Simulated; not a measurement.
# Meshes and cutoff for the phonons of BP (F-43m), part 2 of 4

How do the frequencies of BP (F-43m) move with q mesh, k mesh and cutoff?

DFT LDA, scalar-relativistic, plane waves, PAW; PAW set soft_1.

So far, highest frequency on the path or at a solved wavevector (cm⁻¹): step 3 (response at finite wavevector) 829; step 4 (q mesh 2×2×2) 830. The relaxed cell has a = 4.491 Å (conventional setting).

### 5. Another q mesh, q mesh 3×3×3

The q mesh is changed to 3×3×3, to see how far the force constants must reach.

Contents of input.yaml:

```yaml
crystal:
  lattice:
    - [0.0, 2.2452912154, 2.2452912154]
    - [2.2452912154, 0.0, 2.2452912154]
    - [2.2452912154, 2.2452912154, 0.0]
  atoms:
    - { symbol: B, position: [0.0, 0.0, 0.0] }
    - { symbol: P, position: [0.25, 0.25, 0.25] }
kpoints:
  mp_grid: { grid: [12, 12, 12] }
hamiltonian:
  xc: lda
  pseudopotentials: { kind: paw, paw: { folder: soft_1 }, xc_functional: pbe }
scf:
  occupations: { method: fixed }
output:
  eigenvalues: true
phonons:
  method: dfpt
  qmesh: [3, 3, 3]
  temperatures: { t_max: 1000, t_step: 50 }
  qpath:
    path:
      - [[0.0, 0.0, 0.0], [-0.5, -0.5, 0.0], [-0.375, -0.375, 0.25]]
      - [[-0.375, 0.0, 0.375], [0.0, 0.0, 0.0], [0.0, 0.0, 0.5], [-0.5, -0.25, 0.25], [-0.5, -0.5, 0.0]]
    npoints: 10
  non_analytic_term:
    high_frequency_dielectric_tensor: [[9.1841, 0.0, 0.0], [0.0, 9.1841, 0.0], [0.0, 0.0, 9.1841]]
    born_effective_charges:
      - { species: B, tensor: [[-0.6403, 0.0, 0.0], [0.0, -0.6403, 0.0], [0.0, 0.0, -0.6403]] }
      - { species: P, tensor: [[0.6403, 0.0, 0.0], [0.0, 0.6403, 0.0], [0.0, 0.0, 0.6403]] }
    source: "zone-centre run at this cell"
```

Started as:

```
> dft run input.yaml --threads 4 --pin off --max-ram 10240MiB --backend cpu --events-out ev --progress --plain --runs-dir out
```

Numbers of over 12 decimals in the logs are rounded to 6 here.

Log:

```text
[...]
Crystal: 2 atoms, lattice volume = 22.639 Å³
Basis set: ecut = 420 eV, 459 PW (Γ), exchange–correlation on 48×48×48 points (8 copies of the dense FFT grid, shifted against one another)
Bands: 8, of which v1, the nominal top of the filled ones, is band 4 counted from 1 (3 counted from 0)
Symmetry: 24 space group operations
k-points: 72 of 1728 (time reversal used)
[...]
E sigma→0 (E₀):  -876.637424 eV
Fermi energy:    9.465796 eV
[...]
--- Band table (eV; the first three rows and the last of 72) ---
[...]
ASR residual: 9.458e-6 → 0.000e0 eV/Å²; symmetrization residual: 1.098e-7 eV/Å²
  ASR residual per site (eV/Å²): 9.46e-6 5.36e-6
  Γ frequencies (cm⁻¹): 0.00 0.00 0.00 820.90 820.90 820.90
--- Phonons (arbitrary-q DFPT): 4 irreducible q on the 3×3×3 mesh ---
[...]
interpolated dispersion: 63 rows × 6 modes
[...]
[key lines of the parts left out:]
SCF converged after 8 iterations
Free energy (F): -876.637424 eV
```

The job ended after 18 s (4 threads of Intel Xeon Platinum 8488C (Sapphire Rapids), shared host; peak memory 0.82 GiB; 66 s of CPU time).

The mean frequency is 552.9 cm⁻¹, +0.2 cm⁻¹ against the base run.

### 6. Another q mesh, q mesh 6×6×6

The q mesh is changed to 6×6×6, to see how far the force constants must reach.

input.yaml: that of step 5 with these lines changed.

```diff
@@ -19,3 +19,3 @@
   method: dfpt
-  qmesh: [3, 3, 3]
+  qmesh: [6, 6, 6]
   temperatures: { t_max: 1000, t_step: 50 }
```

Log:

```text
[...]
Crystal: 2 atoms, lattice volume = 22.639 Å³
Basis set: ecut = 420 eV, 459 PW (Γ), exchange–correlation on 48×48×48 points (8 copies of the dense FFT grid, shifted against one another)
Bands: 8, of which v1, the nominal top of the filled ones, is band 4 counted from 1 (3 counted from 0)
Symmetry: 24 space group operations
k-points: 72 of 1728 (time reversal used)
[...]
E sigma→0 (E₀):  -876.637424 eV
Fermi energy:    9.465796 eV
[...]
--- Band table (eV; the first three rows and the last of 72) ---
[...]
ASR residual: 9.458e-6 → 0.000e0 eV/Å²; symmetrization residual: 1.098e-7 eV/Å²
  ASR residual per site (eV/Å²): 9.46e-6 5.36e-6
  Γ frequencies (cm⁻¹): 0.00 0.00 0.00 820.90 820.90 820.90
--- Phonons (arbitrary-q DFPT): 16 irreducible q on the 6×6×6 mesh ---
[...]
interpolated dispersion: 63 rows × 6 modes
[...]
[key lines of the parts left out:]
SCF converged after 8 iterations
Free energy (F): -876.637424 eV
```

Elapsed: 1.8 min, on 4 threads; peak memory 1.1 GiB.

The mean frequency is 552.7 cm⁻¹, +0.0 cm⁻¹ against the base run.

### 7. Side by side

Times are for 4 threads of Intel Xeon Platinum 8488C (Sapphire Rapids), shared host. The runs compared:

```
no.  q mesh    k-mesh  mean frequency (cm⁻¹)  lowest frequency on the path (cm⁻¹)     time  memory (GiB)
  1   2×2×2  12×12×12                  552.1                                    0      6 s          0.63
  2   3×3×3  12×12×12                  552.9                                    0     18 s          0.82
  3   6×6×6  12×12×12                  552.7                                    0  1.8 min           1.1
```

The phonon density of states has structure finer than the step of the table below, so its rows give means over 25 cm⁻¹, whole bins alone (the curve runs from 5 to 835 cm⁻¹). Peaks (cm⁻¹: height): 2×2×2, 12×12×12 305.0: 0.0116, 485.0: 0.0176, 785.0: 0.0563; 3×3×3, 12×12×12 305.0: 0.0160, 475.0: 0.0149, 805.0: 0.0754; 6×6×6, 12×12×12 305.0: 0.0155, 465.0: 0.0136, 735.0: 0.0349, 805.0: 0.0774.

The runs together. Phonon density of states against wavenumber; means over each step; values in 1/cm⁻¹/cell:

```
wavenumber (cm⁻¹)  2×2×2, 12×12×12  3×3×3, 12×12×12  6×6×6, 12×12×12
               25           6.6e-5           2.8e-5           2.5e-5
               50           2.7e-4           1.3e-4           1.1e-4
               75           6.3e-4           3.2e-4           2.7e-4
              100          0.00113           5.9e-4           5.1e-4
              125          0.00184          0.00101           8.7e-4
              150          0.00278          0.00161          0.00141
              175          0.00410          0.00254          0.00228
              200          0.00619          0.00417          0.00389
              225           0.0101          0.00797          0.00749
              250           0.0115           0.0105          0.00974
              275           0.0115           0.0122           0.0116
              300           0.0114           0.0146           0.0143
              325          0.00865           0.0112           0.0118
              350          0.00675          0.00754          0.00896
              375          0.00710          0.00681          0.00759
              400          0.00481          0.00652          0.00746
              425          0.00289          0.00407          0.00553
              450          0.00437          0.00855           0.0102
              475           0.0106           0.0129           0.0101
              500           0.0111          0.00580          0.00462
              525          0.00211          0.00110          0.00120
              550           6.0e-5           6.0e-6           3.9e-5
              575                0                0                0
              600                0                0                0
              625                0                0                0
              650                0                0                0
              675                0           3.3e-4          0.00100
              700                0          0.00965          0.00996
              725          0.00862           0.0196           0.0193
              750           0.0277           0.0221           0.0261
              775           0.0372           0.0195           0.0173
              800           0.0362           0.0378           0.0362
```

The runs together, line C_V. C_V against temperature; values in J/mol-atom/K:

```
temperature (K)  2×2×2, 12×12×12  3×3×3, 12×12×12  6×6×6, 12×12×12
              0                0                0                0
             50             0.59              0.4            0.366
            100             3.36             2.99             2.90
            150             6.50             6.24             6.18
            200             9.49             9.36             9.34
            250             12.2             12.1             12.1
            300             14.5             14.5             14.5
            350             16.3             16.3             16.3
            400             17.8             17.8             17.8
            450             18.9             19.0             19.0
            500             19.9             19.9             19.9
            550             20.6             20.6             20.6
            600             21.2             21.2             21.2
            650             21.7             21.7             21.7
            700             22.1             22.1             22.1
            750             22.4             22.4             22.5
            800             22.7             22.7             22.7
            850             22.9             23.0             23.0
            900             23.1             23.2             23.2
            950             23.3             23.3             23.3
           1000             23.5             23.5             23.5
```

### 8. Another k mesh, k-mesh 4×4×4, q mesh 2×2×2

The k mesh is changed to 4×4×4 on a small fixed q mesh, to find the coarsest that serves.

input.yaml, the sections that differ from step 6:

```yaml
kpoints:
  mp_grid: { grid: [4, 4, 4] }
phonons:
  method: dfpt
  dielectric: true
  rigid_motions: translations
  qmesh: [2, 2, 2]
  temperatures: { t_max: 1000, t_step: 50 }
  qpath:
    path:
      - [[0.0, 0.0, 0.0], [-0.5, -0.5, 0.0], [-0.375, -0.375, 0.25]]
      - [[-0.375, 0.0, 0.375], [0.0, 0.0, 0.0], [0.0, 0.0, 0.5], [-0.5, -0.25, 0.25], [-0.5, -0.5, 0.0]]
    npoints: 10
# crystal, hamiltonian, scf, output: as in step 6
```

Log:

```text
[...]
Crystal: 2 atoms, lattice volume = 22.639 Å³
Basis set: ecut = 420 eV, 459 PW (Γ), exchange–correlation on 48×48×48 points (8 copies of the dense FFT grid, shifted against one another)
Bands: 8, of which v1, the nominal top of the filled ones, is band 4 counted from 1 (3 counted from 0)
Symmetry: 24 space group operations
k-points: 18 of 64 (irreducible under 4 space group operations, time reversal used)
[...]
SCF iter   1: F=—  HF=-877.353336 eV  |F-HF|=—  |Δ(HF+E_count)|=         —  Δρ=9.86e-2  dr2=2.47e0  ethr=3.10e-3  ⟨swp⟩=4.8  Hψ=1044  notcnv=0  defer=29
[...]
SCF iter   7: F=-876.459608 eV  HF=-876.459608 eV  |F-HF|=6.21e-11  |Δ(HF+E_count)|=   2.48e-9  Δρ=5.70e-7  dr2=9.46e-11  ethr=1.25e-12  ⟨swp⟩=9.3  Hψ=1199  notcnv=0
SCF 1 converged in 7 iterations: F = -876.459608 eV  dr2 = 9.46e-11
[...]
DFPT response loops at Γ: preconditioner auto → none (the input reference at scf.mixing.eps_inf says where Resta's filter doesn't serve); β = 0.50; Broyden in place of MSR1
── the response to a field inside a basis, on 6×6×6 k-points: an SCF that follows is theirs, and a resumed run solves both again ──
Bands: 5, of which v1, the nominal top of the filled ones, is band 4 counted from 1 (3 counted from 0)
k-points: 28 of 216 (irreducible under 6 space group operations, time reversal used)
[...]
Eigensolver: Dense (28 Hₖ)
SCF iter   1: F=—  HF=-876.638717 eV  |F-HF|=—  |Δ(HF+E_count)|=         —  Δρ=2.88e-3  dr2=2.21e-3  ethr=1.00e-1
[...]
SCF iter   5: F=-876.637852 eV  HF=-876.637852 eV  |F-HF|=2.93e-10  |Δ(HF+E_count)|=   1.59e-8  Δρ=2.45e-6  dr2=5.58e-10  ethr=5.70e-9
SCF 1 converged in 5 iterations: F = -876.637852 eV  dr2 = 5.58e-10
[...]
WARN: field response: ε∞ stands inside a basis, on 6×6×6 points; the force constants stand on the 4×4×4 k-mesh, whose period is 8.58 times the interband length at k = (0.0000, 0.2500, 0.2500), direct gap 4.543 eV, under 14: take them and everything formed from them as unconverged, and compare with a denser kpoints.mp_grid
[...]
SCF converged after 7 iterations
Free energy (F): -876.459608 eV
[...]
Internal energy: -876.459608 eV  (E = F + TS)
E sigma→0 (E₀):  -876.459608 eV
Fermi energy:    9.508089 eV
[...]
--- Band table (eV; the first three rows and the last of 18) ---
[...]
--- Phonons (Γ-DFPT): 2 representative perturbations + reference, on 18 of 64 k-points (Σ response iterations 5) ---
  k mesh reduced under 4 symmetry operations, with k and −k counted as one. Each operation leaves every solved perturbation unchanged. A smaller set is not considered because the run solves the response to a homogeneous field
  ASR residual: 3.130e-4 → 0.000e0 eV/Å²; symmetrization residual: 3.246e-7 eV/Å²
  ASR residual per site (eV/Å²): 2.46e-4 3.13e-4
  Γ frequencies (cm⁻¹): 0.00 0.00 0.00 836.44 836.44 836.44
  ε∞ (high-frequency dielectric tensor):
        9.184253     0.000000     0.000000
        0.000000     9.184253     0.000000
        0.000000     0.000000     9.184253
  ε⁰ (static dielectric tensor: ions relaxed, cell fixed):
        9.343154    -0.000000     0.000000
       -0.000000     9.343154     0.000000
        0.000000     0.000000     9.343154
  ε⁰ − ε∞ (ionic part):
        0.158901    -0.000000    -0.000000
       -0.000000     0.158901     0.000000
       -0.000000     0.000000     0.158901
  softest optical mode at Γ: 836.44 cm⁻¹; the repairs (sum rule, projections) moved no ω² at Γ by more than (2.50 cm⁻¹)²
  Born effective charges Z* (e; rows j = field, columns β = displacement):
    site 0:
        -0.64020    0.00000    0.00000
         0.00000   -0.64020   -0.00000
         0.00000   -0.00000   -0.64020
    site 1:
         0.64020   -0.00000   -0.00000
        -0.00000    0.64020    0.00000
        -0.00000    0.00000    0.64020
  Z* charge neutrality: 9.769e-4 e pre-enforcement
  solved inside a basis spanned on kpoints, on 6×6×6 k-points, its susceptibility summed on 12×12×12: ε∞ is read to err by 3.2e-2, Z* by 6.1e-3 e (field_mesh: kpoints solves on kpoints); Z* is corrected for what the basis lacks
  optical modes at Γ without the LO–TO term, one row a degenerate level:
      ω (cm⁻¹)  modes    IR ((D/Å)²/amu)
        836.44      3             3.5400
  optical modes at Γ + LO–TO along q̂ = [1.0000, 0.0000, 0.0000]:
      ω (cm⁻¹)  modes    IR ((D/Å)²/amu)
        836.44      2             2.3600
        843.64      1             1.1800
  optical modes at Γ + LO–TO along q̂ = [0.0000, 1.0000, 0.0000]:
      ω (cm⁻¹)  modes    IR ((D/Å)²/amu)
        836.44      2             2.3600
        843.64      1             1.1800
  optical modes at Γ + LO–TO along q̂ = [0.0000, 0.0000, 1.0000]:
      ω (cm⁻¹)  modes    IR ((D/Å)²/amu)
        836.44      2             2.3600
        843.64      1             1.1800
--- Phonons (arbitrary-q DFPT): 3 irreducible q on the 2×2×2 mesh ---
[...]
interpolated dispersion: 63 rows × 6 modes
[...]
```

Wall time 3 s (4 threads); peak memory 0.45 GiB; 9 s of CPU time.

The run finished; it serves as a test, and its numbers are not taken as the result.

### 9. Another k mesh, k-mesh 6×6×6, q mesh 2×2×2

The k mesh is changed to 6×6×6 on a small fixed q mesh, to find the coarsest that serves.

input.yaml: that of step 8 with these lines changed.

```diff
@@ -9,3 +9,3 @@
 kpoints:
-  mp_grid: { grid: [4, 4, 4] }
+  mp_grid: { grid: [6, 6, 6] }
 hamiltonian:
```

Log:

```text
[...]
Crystal: 2 atoms, lattice volume = 22.639 Å³
Basis set: ecut = 420 eV, 459 PW (Γ), exchange–correlation on 48×48×48 points (8 copies of the dense FFT grid, shifted against one another)
Bands: 8, of which v1, the nominal top of the filled ones, is band 4 counted from 1 (3 counted from 0)
Symmetry: 24 space group operations
k-points: 46 of 216 (irreducible under 4 space group operations, time reversal used)
[...]
SCF iter   1: F=—  HF=-877.472498 eV  |F-HF|=—  |Δ(HF+E_count)|=         —  Δρ=9.67e-2  dr2=2.37e0  ethr=3.10e-3  ⟨swp⟩=5.1  Hψ=2691  notcnv=0  defer=82
[...]
SCF iter   7: F=-876.619237 eV  HF=-876.619237 eV  |F-HF|=5.09e-11  |Δ(HF+E_count)|=   2.11e-9  Δρ=5.45e-7  dr2=8.23e-11  ethr=1.25e-12  ⟨swp⟩=9.0  Hψ=3028  notcnv=0
SCF 1 converged in 7 iterations: F = -876.619237 eV  dr2 = 8.23e-11
[...]
Bands: 5, of which v1, the nominal top of the filled ones, is band 4 counted from 1 (3 counted from 0)
k-points: 28 of 216 (irreducible under 6 space group operations, time reversal used)
[...]
Eigensolver: Dense (28 Hₖ)
SCF iter   1: F=—  HF=-876.637737 eV  |F-HF|=—  |Δ(HF+E_count)|=         —  Δρ=4.63e-4  dr2=5.38e-5  ethr=1.00e-1
[...]
SCF iter   4: F=-876.637716 eV  HF=-876.637716 eV  |F-HF|=1.51e-9  |Δ(HF+E_count)|=   7.73e-8  Δρ=1.28e-5  dr2=1.23e-8  ethr=3.98e-9
SCF 1 converged in 4 iterations: F = -876.637716 eV  dr2 = 1.23e-8
[...]
SCF converged after 7 iterations
Free energy (F): -876.619237 eV
[...]
Internal energy: -876.619237 eV  (E = F + TS)
E sigma→0 (E₀):  -876.619237 eV
Fermi energy:    9.472397 eV
[...]
--- Band table (eV; the first three rows and the last of 46) ---
[...]
ASR residual: 2.316e-4 → 0.000e0 eV/Å²; symmetrization residual: 7.908e-9 eV/Å²
  ASR residual per site (eV/Å²): 1.54e-4 2.32e-4
  Γ frequencies (cm⁻¹): 0.00 0.00 0.00 823.01 823.01 823.01
  ε∞ (high-frequency dielectric tensor):
        9.184016     0.000000     0.000000
        0.000000     9.184016     0.000000
        0.000000     0.000000     9.184016
  ε⁰ (static dielectric tensor: ions relaxed, cell fixed):
        9.348097     0.000000     0.000000
        0.000000     9.348097     0.000000
        0.000000     0.000000     9.348097
  ε⁰ − ε∞ (ionic part):
        0.164081    -0.000000     0.000000
       -0.000000     0.164081     0.000000
        0.000000     0.000000     0.164081
[...]
Born effective charges Z* (e; rows j = field, columns β = displacement):
    site 0:
        -0.64011    0.00000    0.00000
         0.00000   -0.64011   -0.00000
        -0.00000   -0.00000   -0.64011
    site 1:
         0.64011   -0.00000   -0.00000
        -0.00000    0.64011    0.00000
         0.00000    0.00000    0.64011
  Z* charge neutrality: 1.029e-3 e pre-enforcement
[...]
optical modes at Γ without the LO–TO term, one row a degenerate level:
      ω (cm⁻¹)  modes    IR ((D/Å)²/amu)
        823.01      3             3.5390
  optical modes at Γ + LO–TO along q̂ = [1.0000, 0.0000, 0.0000]:
      ω (cm⁻¹)  modes    IR ((D/Å)²/amu)
        823.01      2             2.3593
        830.33      1             1.1797
  optical modes at Γ + LO–TO along q̂ = [0.0000, 1.0000, 0.0000]:
      ω (cm⁻¹)  modes    IR ((D/Å)²/amu)
        823.01      2             2.3593
        830.33      1             1.1797
  optical modes at Γ + LO–TO along q̂ = [0.0000, 0.0000, 1.0000]:
      ω (cm⁻¹)  modes    IR ((D/Å)²/amu)
        823.01      2             2.3593
        830.33      1             1.1797
--- Phonons (arbitrary-q DFPT): 3 irreducible q on the 2×2×2 mesh ---
[...]
interpolated dispersion: 63 rows × 6 modes
[...]
```

The job ended after 3.6 s (4 threads; peak memory 0.5 GiB).

The run finished; it serves as a test, and its numbers are not taken as the result.

### 10. Another k mesh, k-mesh 8×8×8, q mesh 2×2×2

The k mesh is changed to 8×8×8 on a small fixed q mesh, to find the coarsest that serves.

input.yaml: that of step 9 with these lines changed.

```diff
@@ -9,3 +9,3 @@
 kpoints:
-  mp_grid: { grid: [6, 6, 6] }
+  mp_grid: { grid: [8, 8, 8] }
 hamiltonian:
```

Log:

```text
[...]
Crystal: 2 atoms, lattice volume = 22.639 Å³
Basis set: ecut = 420 eV, 459 PW (Γ), exchange–correlation on 48×48×48 points (8 copies of the dense FFT grid, shifted against one another)
Bands: 8, of which v1, the nominal top of the filled ones, is band 4 counted from 1 (3 counted from 0)
Symmetry: 24 space group operations
k-points: 95 of 512 (irreducible under 4 space group operations, time reversal used)
[...]
optical modes at Γ + LO–TO along q̂ = [0.0000, 1.0000, 0.0000]:
      ω (cm⁻¹)  modes    IR ((D/Å)²/amu)
        821.20      2             2.3598
        828.53      1             1.1799
  optical modes at Γ + LO–TO along q̂ = [0.0000, 0.0000, 1.0000]:
      ω (cm⁻¹)  modes    IR ((D/Å)²/amu)
        821.20      2             2.3598
        828.53      1             1.1799
--- Phonons (arbitrary-q DFPT): 3 irreducible q on the 2×2×2 mesh ---
[...]
interpolated dispersion: 63 rows × 6 modes
[...]
[key lines of the parts left out:]
SCF converged after 7 iterations
Free energy (F): -876.635153 eV
Fermi energy:    9.466886 eV
```

Elapsed: 5.2 s, on 4 threads; peak memory 0.57 GiB.

Frequencies (cm⁻¹) solved at each irreducible wavevector; negative means imaginary. Frequencies by wavevector, by row:

```
q in reciprocal lattice units  star  mode 1  mode 2  mode 3  mode 4  mode 5  mode 6
                        0 0 0     1       0       0       0   821.2   821.2   821.2
                     0 0 -0.5     4   222.7   222.7   517.8   775.2   782.5   782.5
                  0 -0.5 -0.5     3   311.2   311.2   536.8   729.2   729.2     804
```

The highest optical mode at the zone centre (no LO-TO term) is 821.2 cm⁻¹, +0.3 cm⁻¹ against the base run.

The log warns of the k mesh: “the force constants stand on the 8×8×8 k-mesh, whose period is 12.08 times the interband length at k = (0.0000, 0.0000, 0.0000), direct gap 3.425 eV, under 14: take them and everything formed from them as unconverged”.

[end of part 2 of 4]

[Logs are printed without paths, hosts, clocks, repeated set-up lines and the standing remarks that a program may print on its own settings, such as how far it seeks lower states.]

[Hosts, paths, dates, database ids (printed as entryN), source tags and the programs' standing remarks are cut or masked in the printed files.]
